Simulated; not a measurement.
**k-point convergence of GW for HfS3 (layers cut from the bulk crystal)**

How dense a mesh does GW need for HfS3 (layers cut from the bulk crystal), and how does the time grow?

Calculated with an electronic-structure code; G0W0 on PBEsol, plane waves, PAW; PAW set soft_1.

Most raw output is cut from this account.

### Step 1. Starting point

The cell holds 8 atoms: 6 S and 2 Hf. Its edges and angles: a = 4.992 Å, b = 3.539 Å, c = 34.800 Å, α = 90.0°, β = 90.0°, γ = 90.0°. It derives from HfS3. Vacuum lies along c.

The structure was relaxed with PBEsol-D3(BJ). The runs that relaxed it are not among those shown. Spin-orbit coupling is left out unless a step names it. The Coulomb interaction is cut off across the vacuum.

### Step 2. The 2×2×1 mesh

Now the one-shot GW correction: screening in the RPA, then the self-energy of the levels asked for. This step takes PAW set soft_1 files.

Contents of input.yaml:

```yaml
crystal:
  lattice:
    - [4.9917651798, 0.0, 0.0]
    - [0.0, 3.5386691292, 0.0]
    - [0.0, 0.0, 34.8]
  atoms:
    - { symbol: S, position: [0.4648247669, 0.75, 0.4163416915] }
    - { symbol: S, position: [0.8839803999, 0.75, 0.4163493427] }
    - { symbol: Hf, position: [0.6743789987, 0.25, 0.4605706274] }
    - { symbol: S, position: [0.1743810998, 0.25, 0.4861492344] }
    - { symbol: S, position: [0.6743778502, 0.75, 0.5138507656] }
    - { symbol: Hf, position: [0.1743799513, 0.75, 0.5394293726] }
    - { symbol: S, position: [0.9647785501, 0.25, 0.5836506573] }
    - { symbol: S, position: [0.3839341831, 0.25, 0.5836583085] }
  periodic: [true, true, false]
kpoints:
  mp_grid: { grid: [2, 2, 1] }
hamiltonian:
  xc: pbesol
  pseudopotentials: { kind: paw, paw: { folder: soft_1 }, xc_functional: pbe }
scf:
  occupations: { method: fixed }
gw:
  n_empty_bands: 195
  ecut_chi: 27.0
  qp_bands: [v2, c2]
  qp_kpoints: band_edges
  screening: { model: contour_deformation }
```

On the command line:

```
dft run input.yaml --threads 4 --pin off --max-ram 17510MiB --backend cpu --events-out ev --progress --plain --runs-dir out
```

It took 14 s on 4 threads of Intel Xeon 6975P-C (Granite Rapids), shared host; peak memory 2 GiB.

This step gave:

| Quantity | Value |
| --- | --- |
| bands summed | 239 |
| plane waves in the screening matrix | 207 |
| q-points in the mesh | 4 |
| G0W0 gap on the mesh | 1.547 eV |
| k of the valence top | 0, 0, 0 |
| k of the conduction bottom | 0, 0, 0 |
| starting gap on the mesh | 0.8984 eV |
| Z at the valence top | 0.7428 |
| Z at the conduction bottom | 0.7533 |
| least direct G0W0 gap on the computed points | 1.547 eV |

The gap on the mesh goes from 0.90 eV to 1.55 eV, a correction of +0.65 eV. Between the two edge states, bare exchange in place of the xc potential would open the gap by 7.71 eV, and correlation takes back 7.06 eV.

### Step 3. The 2×4×1 mesh

Only the mesh changes. It samples the long-range screening, which converges on its own terms.

input.yaml, as its differences from that of step 2:

```diff
@@ -16,3 +16,3 @@
 kpoints:
-  mp_grid: { grid: [2, 2, 1] }
+  mp_grid: { grid: [2, 4, 1] }
 hamiltonian:
```

Wall time 28 s (4 threads); peak memory 2.1 GiB.

This step gave:

| Item | Value |
| --- | --- |
| bands summed | 239 |
| plane waves in the screening matrix | 207 |
| q-points in the mesh | 8 |
| G0W0 gap on the mesh | 1.907 eV |
| k of the valence top | 0, 0, 0 |
| k of the conduction bottom | 0, 0, 0 |
| starting gap on the mesh | 0.9619 eV |
| Z at the valence top | 0.7606 |
| Z at the conduction bottom | 0.7705 |
| least direct G0W0 gap on the computed points | 1.907 eV |

Against the run with 2×2×1 mesh, 195 empty bands, screening to 27 eV, PAW set soft_1 files, the gap moves by +0.36 eV, while the start moved by +0.06 eV.

### Step 4. The 4×4×1 mesh

input.yaml, as its differences from that of step 3:

```diff
@@ -16,3 +16,3 @@
 kpoints:
-  mp_grid: { grid: [2, 4, 1] }
+  mp_grid: { grid: [4, 4, 1] }
 hamiltonian:
```

Wall time 55 s (4 threads); peak memory 2.1 GiB.

This step gave:

```
bands summed                                 : 239
plane waves in the screening matrix          : 207
G0W0 gap on the mesh                         : 1.953 eV
k of the valence top                         : 0.25, 0, 0
k of the conduction bottom                   : 0, 0, 0
starting gap on the mesh                     : 0.8720 eV
least direct G0W0 gap on the computed points : 2.009 eV
```

Against the run with 2×4×1 mesh, 195 empty bands, screening to 27 eV, PAW set soft_1 files, the gap moves by +0.05 eV, while the start moved by −0.09 eV. A band edge is found at another k point on this mesh.

### Step 5. The 4×8×1 mesh

input.yaml, as its differences from that of step 4:

```diff
@@ -16,3 +16,3 @@
 kpoints:
-  mp_grid: { grid: [4, 4, 1] }
+  mp_grid: { grid: [4, 8, 1] }
 hamiltonian:
```

The job ended after 2.1 min (4 threads; peak memory 2.4 GiB; 8.1 min of CPU time).

This step gave:

- bands summed: 239
- plane waves in the screening matrix: 207
- G0W0 gap on the mesh: 2.038 eV
- k of the valence top: 0.25, 0, 0
- k of the conduction bottom: 0, 0, 0
- starting gap on the mesh: 0.8820 eV
- least direct G0W0 gap on the computed points: 2.093 eV

Against the run with 4×4×1 mesh, 195 empty bands, screening to 27 eV, PAW set soft_1 files, the gap moves by +0.09 eV.

### Step 6. The meshes together

Times are wall times on 4 threads of Intel Xeon 6975P-C (Granite Rapids), shared host, good to a factor of about two.

| mesh | points | irreducible | start (eV) | G0W0 (eV) | shift (eV) | mean of 1 + 4πα/V (set by the cell height) | time |
| --- | --- | --- | --- | --- | --- | --- | --- |
| 2×2×1 | 4 | 4 | 0.898 | 1.547 | +0.648 | 3.57 | 14 s |
| 2×4×1 | 8 | 6 | 0.962 | 1.907 | +0.945 | 2.97 | 28 s |
| 4×4×1 | 16 | 9 | 0.872 | 1.953 | +1.081 | 2.74 | 55 s |
| 4×8×1 | 32 | 15 | 0.882 | 2.038 | +1.156 | 2.53 | 2.1 min |

### Step 7. What came out

```
2×2×1    : 1.547 eV (shift +0.648)
2×4×1    : 1.907 eV (shift +0.945)
4×4×1    : 1.953 eV (shift +1.081)
4×8×1    : 2.038 eV (shift +1.156)
settings : PBEsol start, 195 empty bands, 27 eV
```

The shift is +0.65 eV on 2×2×1 and +1.16 eV on 4×8×1; the last step moves it by +0.075 eV. The mean of 1 + 4πα/V (set by the cell height) ranges from 2.53 to 3.57 and ends at 2.53; the coarsest mesh overstates it. The starting gap changes too, by 0.09 eV, since the meshes hold different points and converge the density differently. From 4 to 32 points the time grows 9.5-fold. Bands and cutoff are modest here, so the values stand off the basis limit. Mesh or cutoff lie under what a gap needs, so these runs test behaviour and cost; their gaps are not to be quoted. The mesh in the plane is coarse for a sheet; gap and any exciton binding can still move on denser ones. The many-body steps are scalar-relativistic: spin-orbit coupling is not in them.

[Paths, hosts, dates, memory and timing lines, banners, echoed tables and standing remarks are left out of the program output.]

[Logs are printed without paths, hosts, clocks, repeated set-up lines and the standing remarks that a program may print on its own settings, such as how far it seeks lower states.]

[Runs of the session that timed out or met a known fault of the program may be left out.]

[Cells called generated may have been cut or substituted from an entry of the Crystallography Open Database or the Materials Project.]

[Hosts, paths, dates, database ids (printed as entryN), source tags and the programs' standing remarks are cut or masked in the printed files.]
